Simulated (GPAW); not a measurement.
CsGeCl3 (R3m), treated twice.

It takes space group R3m (No. 160, trigonal). Conventional cell: a = 7.694 Å, b = 7.694 Å, c = 9.535 Å, α = 90.00°, β = 90.00°, γ = 120.00°. Nearest to Cs lie 12 Cl at 3.86 to 3.90 Å. Nearest to Ge lie 3 Cl at 2.37 Å. Cl has 2 Ge at 2.37 to 3.10 Å and 4 Cs at 3.86 to 3.90 Å nearest. Farther neighbours and most contacts between anions are not listed.

```cif
data_structure
_symmetry_space_group_name_H-M 'P 1'
_symmetry_Int_Tables_number 1
_cell_length_a 5.4619
_cell_length_b 5.4619
_cell_length_c 5.4619
_cell_angle_alpha 89.546
_cell_angle_beta 89.546
_cell_angle_gamma 89.546
_cell_volume 162.93
loop_
_atom_site_label
_atom_site_type_symbol
_atom_site_fract_x
_atom_site_fract_y
_atom_site_fract_z
_atom_site_occupancy
Cs1 Cs 0.99840 0.99840 0.99840 1
Ge2 Ge 0.51553 0.51553 0.51553 1
Cl3 Cl 0.49671 0.49671 0.94864 1
Cl4 Cl 0.49671 0.94864 0.49671 1
Cl5 Cl 0.94864 0.49671 0.49671 1
```

The cell and positions are those that the Materials Project relaxed with its own functionals (PBE, PBE+U or r2SCAN), kept fixed. Spin-orbit coupling is left out unless a run names it.

The first (GPAW, G0W0 on LDA, PAW, 4×4×4 mesh, 193 bands, screening to 65 eV, Godby-Needs plasmon pole) moved the gap on the mesh from 1.95 eV to 3.27 eV.

**Question.** What gap does the second give (GPAW, G0W0 with rALDA vertex on LDA, PAW, 4×4×4 mesh, 90 bands, screening to 39 eV, Godby-Needs plasmon pole)?

3.24 eV, that is −0.04 eV from the first. 

These stock PAW sets were not made for GW; the filled d or f shell of Ge lies in the frozen core, which bears on start and correction.

In the G0W0 with rALDA vertex run levels were corrected at 2 k points alone, so a gap called «on the mesh» is the least over those, and an edge elsewhere would be missed.

Measured cost of this study's runs, whether or not they are used above (GPAW, LDA, CsGeCl3, 5 atoms, k-mesh 4×4×4, cutoff 450 eV), all on 4 MPI ranks of Arm Neoverse V1, shared host:

| run | bands | screening cutoff | frequencies | wall time |
| --- | --- | --- | --- | --- |
| states at fixed density | 203 | – | – | 2.1 min |
| GW | 193 | 65 eV | plasmon pole | 11 min |
| GW | 90 | 39 eV | plasmon pole | 2.8 min |

Each time is that of one step. Some steps read the files of earlier runs, which need not all be listed here.

[Paths, hosts, dates, memory and timing lines, banners, echoed tables and standing remarks are left out of the program output.]

[Logs are printed without paths, hosts, clocks, repeated set-up lines and the standing remarks that a program may print on its own settings, such as how far it seeks lower states.]

[Runs of the session that timed out or met a known fault of the program may be left out.]

[Hosts, paths, dates, database ids (printed as entryN), source tags and the programs' standing remarks are cut or masked in the printed files.]
